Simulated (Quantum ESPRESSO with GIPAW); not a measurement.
# Working through the 1H shielding tensor of RbH2PO4

A GIPAW calculation (PBEsol, plane-wave PAW, Quantum ESPRESSO with GIPAW in a patched development version; no macroscopic shape term) gives this shielding tensor, in ppm and Cartesian axes, for one H site of RbH2PO4 (atom 13; centred between two O, which may be the mean of two off-centre places; site symmetry 2):

```
     33.418        0.000       -4.184
      0.000      -10.063        0.000
     -3.705        0.000      -10.134
```

The cell is the I-42d form of a database entry, atoms relaxed, static and at 0 K.

Reference lines, from the same functional and files: 1H: δ = (29.71 − σ) / 1.204, zero at TMS, fitted to 11 measured values, from Ca(BH4)2, Ca(OH)2, CsH2PO4, LiBH4, LiH, MgH2, NaH, NaOH and NH4H2PO4, with a scatter of 0.61 ppm r.m.s., with σ taken with the shape term of a sphere (7.9 ppm here). Kinds of site that fitted badly were split off after the misses were seen, so the scatter is that of the points kept.

**Task.** Find the isotropic shielding, the principal values, span and skew, and the reduced anisotropy and asymmetry, and turn them into shifts.

1. The isotropic value is a third of the trace: (33.418 − 10.063 − 10.134) / 3 = 4.41 ppm.

2. Line positions depend to first order on the symmetric part alone, (σ + σᵀ)/2. The antisymmetric part, at most 0.24 ppm here, drops out. Less the isotropic value, the symmetric part is

```
     29.011        0.000       -3.944
      0.000      -14.470        0.000
     -3.944        0.000      -14.541
```

3. For this traceless matrix D, let p = tr(D²)/6 = 215.6 and q = det(D)/2 = 3165. With φ = arccos(q / p^(3/2)) / 3 = 0.48°, the eigenvalues are 2√p cos(φ + 120°·m): 29.37, -14.47 and -14.90. So σ11 = -10.49, σ22 = -10.06 and σ33 = 33.77 ppm.

4. Span Ω = σ33 − σ11 = 44.26 ppm. Skew κ = 3(σ_iso − σ22)/Ω = 0.98.

5. In the Haeberlen order, zz is the value farthest from σ_iso (33.77), yy the nearest (-10.06). The reduced anisotropy is σ_zz − σ_iso = 29.37 ppm and η = (σ_yy − σ_xx)/(σ_zz − σ_iso) = 0.01.

6. On the shift scale δ = (29.71 − σ − 7.85) / 1.204: δ_iso = 14.49 ppm, δ11 = 26.87, δ22 = 26.51, δ33 = -9.90 ppm. From the shielding alone, a static powder pattern of a rigid site has its edges at δ11 and δ33 and its peak at δ22; dipolar couplings among these abundant spins would blur it. The line's scatter, 0.61 ppm, is the least error to expect on δ_iso. The slope was fitted to isotropic values, so its use on principal values is an assumption. The sphere's term is a rough estimate taken as isotropic; its anisotropy can move the principal values by a few ppm, most in hexagonal and trigonal cells, where this build's susceptibility is unreliable.

Measured cost of this study's runs, whether or not they are used above (PBEsol, RbPH2O4, 16 atoms, k-mesh 3×3×3, cutoff 55 Ry), all on 4 MPI ranks of Arm Neoverse V1, shared host:

| program | run | wall time |
| --- | --- | --- |
| Quantum ESPRESSO | SCF | 2.3 min |
| Quantum ESPRESSO's gipaw.x | NMR shieldings | 8.7 min |

Each time is that of one step. Some steps read the files of earlier runs, which need not all be listed here.

[Banner, clock, file and message-heading lines were taken out of the pw.x and gipaw.x logs.]

[Logs are printed without paths, hosts, clocks, repeated set-up lines and the standing remarks that a program may print on its own settings, such as how far it seeks lower states.]

[Hosts, paths, dates, database ids (printed as entryN), source tags and the programs' standing remarks are cut or masked in the printed files.]

[This study's Quantum ESPRESSO runs used a patched development version (8.0dev).]
